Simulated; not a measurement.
# Magnetic state of CaMn2Bi2 from several starts

Aim: find out whether CaMn2Bi2 carries moments, and which collinear order costs least.

Program: an electronic-structure code. Level of theory: PBEsol; plane-wave spin-polarised DFT, collinear, default PAW files, self-consistent single point. Results are calculated unless marked as measured.

The experiments to compare with:

For CaMn2Bi2, trigonal CaAl2Si2-type (bulk crystal), “Metallic behavior induced by potassium doping of the trigonal antiferromagnetic insulator EuMn2As2” (2016, arxiv:1606.03969) quotes earlier work: moment (ordered moment per Mn) 3.85 μB [literature value compiled in a comparison table].

This is a report of a sequence of runs, with most program output left out.

In doubt: warnings of the run leave room for a lower electronic state (steps 2, 4, 5, 6, 7), so energies may not be the lowest and differences between runs may mislead.

## (1) Set-up

It takes space group P-3m1 (No. 164, trigonal). The conventional cell has a = 4.626 Å, b = 4.626 Å, c = 7.729 Å, α = 90.00°, β = 90.00°, γ = 120.00°. Ca has 6 Bi at 3.29 Å nearest. Nearest to Mn lie 4 Bi at 2.86 to 2.87 Å. Bi has 4 Mn at 2.86 to 2.87 Å and 3 Ca at 3.29 Å nearest. Farther neighbours are not listed.

## (2) Order 1, typed as ferro ++

The first start has every moment pointing the same way.

input.yaml reads:

```yaml
crystal:
  lattice:
    - [4.6263818529, 0.0, 0.0]
    - [-2.3131909265, 4.0065642123, 0.0]
    - [0.0, 0.0, 7.728792]
  atoms:
    - { symbol: Ca, position: [0.0, 0.0, 0.0] }
    - { symbol: Mn, position: [0.66666667, 0.33333333, 0.620735], spin: 3.5 }
    - { symbol: Mn, position: [0.33333333, 0.66666667, 0.379265], spin: 3.5 }
    - { symbol: Bi, position: [0.66666667, 0.33333333, 0.248809] }
    - { symbol: Bi, position: [0.33333333, 0.66666667, 0.751191] }
magnetization:
  spin_polarized: true
kpoints:
  mp_grid: { grid: [12, 12, 6] }
hamiltonian:
  xc: pbesol
scf:
  occupations: { method: fermi_dirac, width: 0.15 }
checkpoint:
  write: ground.run
  compress: false
  write_wavefunctions: false
  write_every: 100000
```

On the command line:

```
dft run input.yaml --threads 4 --pin off --max-ram 15360MiB --backend cpu --events-out ev --progress --plain --runs-dir out
```

The job ended after 22 s (4 threads of Arm Neoverse V2, shared host; peak memory 1.1 GiB).

Site moment by atom:

| atom | site moment (μB) |
| --- | --- |
| Ca1 | 0.05 |
| Mn2 | 4.09 |
| Mn3 | 4.09 |
| Bi4 | -0.03 |
| Bi5 | -0.03 |

The run ends ferromagnetic, with moments up to 4.09 μB.

## (3) Start 2: antiferro +−

Opposed moments come next; the k mesh has the same density, so that energies compare.

input.yaml, the sections that differ from step 2:

```yaml
crystal:
  lattice:
    - [4.6263818529, 0.0, 0.0]
    - [-2.3131909265, 4.0065642123, 0.0]
    - [0.0, 0.0, 7.728792]
  atoms:
    - { symbol: Ca, position: [0.0, 0.0, 0.0] }
    - { symbol: Mn, position: [0.66666667, 0.33333333, 0.620735], spin: 3.5 }
    - { symbol: Mn, position: [0.33333333, 0.66666667, 0.379265], spin: -3.5 }
    - { symbol: Bi, position: [0.66666667, 0.33333333, 0.248809] }
    - { symbol: Bi, position: [0.33333333, 0.66666667, 0.751191] }
output:
  write_density: true
  write_potential: true
  elf: true
  volumetric_format: npy
# magnetization, kpoints, hamiltonian, scf, checkpoint: as in step 2
```

It took 50 s on 4 threads; peak memory 1.2 GiB.

Site moment by atom:

| atom | site moment (μB) |
| --- | --- |
| Ca1 | 0.00 |
| Mn2 | 4.08 |
| Mn3 | -4.08 |
| Bi4 | 0.01 |
| Bi5 | -0.01 |

The run ends antiferromagnetic, with moments up to 4.08 μB, 77.3 meV an atom below the first run in free energy.

Spin density in the ac plane at fractional y = 0.333, with atoms of Mn and Bi within 0.2 Å of it.

Values in e/Å³, 23 rows by 14 columns, each cell a mean:
```
0.0 0.0 0.0 0.0 0.0 0.0 0.0 0.0 0.0 0.0 0.0 0.0 0.0 0.0
0.0 0.0 0.0 0.0 0.0 0.0 0.0 0.0 0.0 0.0 0.0 0.0 0.0 0.0
0.0 0.0 0.0 0.0 0.0 0.0 0.0 0.0 0.0 0.0 0.0 0.0 0.0 0.0
0.0 0.0 0.0 0.0 0.0 0.0 0.0 0.0 0.0 0.0 0.0 0.0 0.0 0.0
0.0 0.0 0.0 0.0 0.0 0.0 0.0 0.0 0.0 0.1 0.0 0.0 0.0 0.0
0.0 0.0 0.0 0.0 0.0 0.0 0.0 0.1 0.1 0.2 0.2 0.1 0.0 0.0
0.0 0.0 0.0 0.0 0.0 0.0 0.1 0.2 0.5 0.9 0.6 0.3 0.1 0.0
0.0 0.0 0.0 0.0 0.0 0.0 0.1 0.5 2.2 4.2 2.8 0.7 0.2 0.0
0.0 0.0 0.0 0.0 0.0 0.0 0.1 0.7 3.5 6.8 4.5 1.1 0.2 0.1
0.0 0.0 0.0 0.0 0.0 0.0 0.1 0.5 1.9 3.6 2.4 0.7 0.2 0.0
0.0 0.0 0.0 0.0 0.0 0.0 0.1 0.2 0.4 0.6 0.5 0.2 0.1 0.0
0.0 0.0 0.0 0.0 0.0 0.0 0.0 0.1 0.1 0.1 0.1 0.1 0.0 0.0
0.0 0.0 0.0 0.0 0.0 0.0 0.0 0.0 0.0 0.0 0.0 0.0 0.0 0.0
0.0 0.0 0.0 0.0 0.0 0.0 0.0 0.0 0.0 0.0 0.0 0.0 0.0 0.0
0.0 0.0 0.0 0.0 0.0 0.0 0.0 0.0 0.0 0.0 0.0 0.0 0.0 0.0
0.0 0.0 0.0 0.0 0.0 0.0 0.0 0.0 0.0 0.0 0.0 0.0 0.0 0.0
0.0 0.0 0.0 0.0 0.0 0.0 0.0 0.0 0.0 0.0 0.0 0.0 0.0 0.0
0.0 0.0 0.0 0.0 0.0 0.0 0.0 0.0 0.0 0.0 0.0 0.0 0.0 0.0
0.0 0.0 0.0 0.0 0.0 0.0 0.0 0.0 0.0 0.0 0.0 0.0 0.0 0.0
0.0 0.0 0.0 0.0 0.0 0.0 0.0 0.0 0.0 0.0 0.0 0.0 0.0 0.0
0.0 0.0 0.0 0.0 0.0 0.0 0.0 0.0 0.0 0.0 0.0 0.0 0.0 0.0
0.0 0.0 0.0 0.0 0.0 0.0 0.0 0.0 0.0 0.0 0.0 0.0 0.0 0.0
0.0 0.0 0.0 0.0 0.0 0.0 0.0 0.0 0.0 0.0 0.0 0.0 0.0 0.0
```
Columns run along a (4.6 Å), rows up along c (7.7 Å). Atoms in or near the plane, at fractional coordinates: Mn at (0.67, 0.62), Bi at (0.67, 0.25).

Valence density in the ac plane at fractional y = 0.333, with atoms of Mn and Bi within 0.2 Å of it. It is the smooth field of the valence electrons, not physical close to the nuclei.

Ten steps, logarithmic in the rise over the least value, from '_' (0 e/Å³) to '@' (24 e/Å³), each cell a mean:
```
____________________________
____________________________
____________________________
____..______________________
__......____________________
..........____....::....____
__........__..::==++==::..__
____________..==##@@%%++::__
____________..++%%@@@@**::__
____________..==##%%##==..__
______________::--++==::..__
______________....::....____
______________..........____
____________......::::....__
____________..::--====::....
__________..::==++****==::..
__________..::++**####++--..
__________..::++**####++--..
__________..::==++****==::..
____________..::--==--::..__
______________..........____
____________________________
____________________________
```
Columns run along a (4.6 Å), rows up along c (7.7 Å). Atoms in or near the plane, at fractional coordinates: Mn at (0.67, 0.62), Bi at (0.67, 0.25).

ELF in the ac plane at fractional y = 0.333, with atoms of Mn and Bi within 0.2 Å of it. It is the smooth field of the valence electrons, not physical close to the nuclei.

Ten even steps from '0' (0.03) to '9' (0.88), each cell a mean:
```
00000001111100
11111110000011
44444321111123
56665532111234
55555542111235
55555531111124
55555421354213
44444313788412
34443214899522
23333213787411
22222211343112
21112222221222
21112344444443
21112455444554
32113454444445
42123544212445
53224543110345
53235543110345
53224554312455
41013555444556
10001456555564
00000135555542
00000012333320
```
Columns run along a (4.6 Å), rows up along c (7.7 Å). Atoms in or near the plane, at fractional coordinates: Mn at (0.67, 0.62), Bi at (0.67, 0.25).

## (4) Start 3: antiferro q=(0,0,1/2) +−+−

Wavevectors q are in fractions of the reciprocal vectors of the first cell as typed.

This order needs a doubled cell of 10 atoms.

input.yaml, the sections that differ from step 3:

```yaml
crystal:
  lattice:
    - [4.6263818529, 0.0, 0.0]
    - [-2.3131909265, 4.0065642123, 0.0]
    - [0.0, 0.0, 15.457584]
  atoms:
    - { symbol: Ca, position: [0.0, 0.0, 0.0] }
    - { symbol: Ca, position: [0.0, 0.0, 0.5] }
    - { symbol: Mn, position: [0.66666667, 0.33333333, 0.3103675], spin: 3.5 }
    - { symbol: Mn, position: [0.66666667, 0.33333333, 0.8103675], spin: -3.5 }
    - { symbol: Mn, position: [0.33333333, 0.66666667, 0.1896325], spin: 3.5 }
    - { symbol: Mn, position: [0.33333333, 0.66666667, 0.6896325], spin: -3.5 }
    - { symbol: Bi, position: [0.66666667, 0.33333333, 0.1244045] }
    - { symbol: Bi, position: [0.66666667, 0.33333333, 0.6244045] }
    - { symbol: Bi, position: [0.33333333, 0.66666667, 0.3755955] }
    - { symbol: Bi, position: [0.33333333, 0.66666667, 0.8755955] }
kpoints:
  mp_grid: { grid: [12, 12, 3] }
# magnetization, hamiltonian, scf, checkpoint: as in step 3
# output: removed
```

It took 35 s on 4 threads; peak memory 2 GiB.

Site moment by atom:

| atom | site moment (μB) |
| --- | --- |
| Ca1 | 0.00 |
| Ca2 | 0.00 |
| Mn3 | 4.08 |
| Mn4 | -4.08 |
| Mn5 | 4.08 |
| Mn6 | -4.08 |
| Bi7 | -0.03 |
| Bi8 | 0.03 |
| Bi9 | -0.03 |
| Bi10 | 0.03 |

The run ends antiferromagnetic, with moments up to 4.08 μB, 4.17 meV an atom below the first run in free energy.

## (5) Run 4 (antiferro q=(0,1/2,0) +−−+)

The density is converged from the given moments; the state reached depends on that start.

The cell is doubled to 10 atoms to hold this order.

This run holds the same structure in another cell (b 4.626 → 9.253 Å, c 15.458 → 7.729 Å).

input.yaml, the sections that differ from step 4:

```yaml
crystal:
  lattice:
    - [4.6263818529, 0.0, 0.0]
    - [-4.626381853, 8.0131284246, 0.0]
    - [0.0, 0.0, 7.728792]
  atoms:
    - { symbol: Ca, position: [0.0, 0.0, 0.0] }
    - { symbol: Ca, position: [0.0, 0.5, 0.0] }
    - { symbol: Mn, position: [0.66666667, 0.166666665, 0.620735], spin: 3.5 }
    - { symbol: Mn, position: [0.66666667, 0.666666665, 0.620735], spin: -3.5 }
    - { symbol: Mn, position: [0.33333333, 0.333333335, 0.379265], spin: -3.5 }
    - { symbol: Mn, position: [0.33333333, 0.833333335, 0.379265], spin: 3.5 }
    - { symbol: Bi, position: [0.66666667, 0.166666665, 0.248809] }
    - { symbol: Bi, position: [0.66666667, 0.666666665, 0.248809] }
    - { symbol: Bi, position: [0.33333333, 0.333333335, 0.751191] }
    - { symbol: Bi, position: [0.33333333, 0.833333335, 0.751191] }
kpoints:
  mp_grid: { grid: [12, 6, 6] }
# magnetization, hamiltonian, scf, checkpoint: as in step 4
```

Elapsed: 84 s, on 4 threads; peak memory 3.9 GiB.

The run ends antiferromagnetic, with moments up to 4.07 μB, 63.0 meV an atom below the first run in free energy.

## (6) Run 5 (antiferro q=(0,0,1/2) +−−+)

A self-consistent run from these starting moments shows which magnetic state they lead to.

This order needs a doubled cell of 10 atoms.

input.yaml, the sections that differ from step 5:

```yaml
crystal:
  lattice:
    - [4.6263818529, 0.0, 0.0]
    - [-2.3131909265, 4.0065642123, 0.0]
    - [0.0, 0.0, 15.457584]
  atoms:
    - { symbol: Ca, position: [0.0, 0.0, 0.0] }
    - { symbol: Ca, position: [0.0, 0.0, 0.5] }
    - { symbol: Mn, position: [0.66666667, 0.33333333, 0.3103675], spin: 3.5 }
    - { symbol: Mn, position: [0.66666667, 0.33333333, 0.8103675], spin: -3.5 }
    - { symbol: Mn, position: [0.33333333, 0.66666667, 0.1896325], spin: -3.5 }
    - { symbol: Mn, position: [0.33333333, 0.66666667, 0.6896325], spin: 3.5 }
    - { symbol: Bi, position: [0.66666667, 0.33333333, 0.1244045] }
    - { symbol: Bi, position: [0.66666667, 0.33333333, 0.6244045] }
    - { symbol: Bi, position: [0.33333333, 0.66666667, 0.3755955] }
    - { symbol: Bi, position: [0.33333333, 0.66666667, 0.8755955] }
kpoints:
  mp_grid: { grid: [12, 12, 3] }
# magnetization, hamiltonian, scf, checkpoint: as in step 5
```

Wall time 34 s (4 threads); peak memory 2 GiB.

The run ends antiferromagnetic, with moments up to 4.08 μB, 74.7 meV an atom below the first run in free energy.

## (7) Start 6: antiferro q=(0,1/2,0) +−+−

This order needs a doubled cell of 10 atoms.

input.yaml, the sections that differ from step 6:

```yaml
crystal:
  lattice:
    - [4.6263818529, 0.0, 0.0]
    - [-4.626381853, 8.0131284246, 0.0]
    - [0.0, 0.0, 7.728792]
  atoms:
    - { symbol: Ca, position: [0.0, 0.0, 0.0] }
    - { symbol: Ca, position: [0.0, 0.5, 0.0] }
    - { symbol: Mn, position: [0.66666667, 0.166666665, 0.620735], spin: 3.5 }
    - { symbol: Mn, position: [0.66666667, 0.666666665, 0.620735], spin: -3.5 }
    - { symbol: Mn, position: [0.33333333, 0.333333335, 0.379265], spin: 3.5 }
    - { symbol: Mn, position: [0.33333333, 0.833333335, 0.379265], spin: -3.5 }
    - { symbol: Bi, position: [0.66666667, 0.166666665, 0.248809] }
    - { symbol: Bi, position: [0.66666667, 0.666666665, 0.248809] }
    - { symbol: Bi, position: [0.33333333, 0.333333335, 0.751191] }
    - { symbol: Bi, position: [0.33333333, 0.833333335, 0.751191] }
kpoints:
  mp_grid: { grid: [12, 6, 6] }
# magnetization, hamiltonian, scf, checkpoint: as in step 6
```

The job ended after 94 s (4 threads; peak memory 3.9 GiB).

The run ends antiferromagnetic, with moments up to 4.07 μB, 41.7 meV an atom below the first run in free energy.

## (8) Energies of the orders

Lowest of the starts tried; no proof of the ground state. Ranking, by row:

| typed order | final state | order kept | energy over the lowest (meV an atom) | energy (meV a magnetic atom) | largest moment (μB) | net moment (μB a cell) | atoms |
| --- | --- | --- | --- | --- | --- | --- | --- |
| antiferro +- | antiferromagnetic | yes | 0 | 0 | 4.077 | 0 | 5 |
| antiferro q=(0,0,1/2) +--+ | antiferromagnetic | yes | 2.597 | 6.494 | 4.082 | 0 | 10 |
| antiferro q=(0,1/2,0) +--+ | antiferromagnetic | yes | 14.34 | 35.86 | 4.067 | 0 | 10 |
| antiferro q=(0,1/2,0) +-+- | antiferromagnetic | yes | 35.66 | 89.14 | 4.073 | 0 | 10 |
| antiferro q=(0,0,1/2) +-+- | antiferromagnetic | yes | 73.17 | 182.9 | 4.081 | 0 | 10 |
| ferro ++ | ferromagnetic | yes | 77.34 | 193.4 | 4.095 | 8.85 | 5 |

## (9) Do the couplings give these energies?

Couplings from a run on the lowest state (constrained moments), the nearest shells, then any above a tenth of the largest J:

| pair | distance (Å) | mean J (meV) | range within the shell (meV) |
| --- | --- | --- | --- |
| Mn–Mn | 3.26 | -27.7 | 0 |
| Mn–Mn | 4.63 | -4.80 | 0 |
| Mn–Mn | 5.66 | -0.709 | 0 |
| Mn–Mn | 6.44 | -0.290 | 0 |
| Mn–Mn | 7.31 | 0.708 | 0 |
| Mn–Mn | 7.73 | -0.428 | 0 |
| Mn–Mn | 7.93 | -1.28 | 0 |
| Mn–Mn | 8.01 | 0.370 | 0 |

With E = −Σ J e·e over ordered pairs, summed pair by pair out to 11.79 Å, the orders cost (meV a magnetic atom):

| typed order | self-consistent | from the couplings |
| --- | --- | --- |
| antiferro +- | 0.0 | 0.0 |
| antiferro q=(0,0,1/2) +--+ | 6.5 | 6.5 |
| antiferro q=(0,1/2,0) +--+ | 35.9 | 27.7 |
| antiferro q=(0,1/2,0) +-+- | 89.1 | 69.8 |
| antiferro q=(0,0,1/2) +-+- | 182.9 | 156.4 |
| ferro ++ | 193.4 | 172.4 |

## (10) Results

```yaml
lowest_state_found: antiferromagnetic (typed antiferro +−)
largest_site_moment_in_that_state: 4.08 μB
net_moment_a_cell_in_that_state: 0 μB
next_state: antiferromagnetic, 6.49 meV a magnetic atom higher
```

In words: Of the runs that finished, the antiferromagnetic state from the start «antiferro +−» lies lowest, with moments up to 4.08 μB, 6.5 meV a magnetic atom below the next, another antiferromagnetic state. The moments on Mn change by no more than 1 % between the orders, so they keep their size. The couplings rank the orders as the self-consistent runs do; the largest miss is 26.5 meV, on an order at 183 meV. These are free energies at a smearing of 0.15 eV; extrapolated to zero width the step to the next state is 7.58 meV a magnetic atom.

To bear in mind: Only free energies at a smearing of 0.15 eV are compared; with states at the Fermi level the differences shift at zero width. Only 6 distinct collinear end states were compared; further patterns, canted and longer-period orders are not in the ranking. Computed site moments are spin alone, inside a sphere; measured ones hold the orbital part as well. The cell is a computed entry of a database, at its computed volume; whether it is the phase that this substance takes at low temperature was not checked, so the results belong to this structure alone.

Comparison with the measured values:

```
        quantity  measured         PBEsol
moment (Mn) (μB)      3.85  4.08 (+5.9 %)
```

Measured values from arxiv:1606.03969 (2016).

**Verdict.** The moment is off by +5.9 %. No cell relaxation is part of this session.

[Logs and program files are shortened in this print: banners, set-up blocks, solver, clock and traceback lines can be left out without a mark of their own.]

[Logs are printed without paths, hosts, clocks, repeated set-up lines and the standing remarks that a program may print on its own settings, such as how far it seeks lower states.]

[Hosts, paths, dates, database ids (printed as entryN), source tags and the programs' standing remarks are cut or masked in the printed files.]

[Where a cell is said to come from a database of computed structures, the database is the Materials Project.]
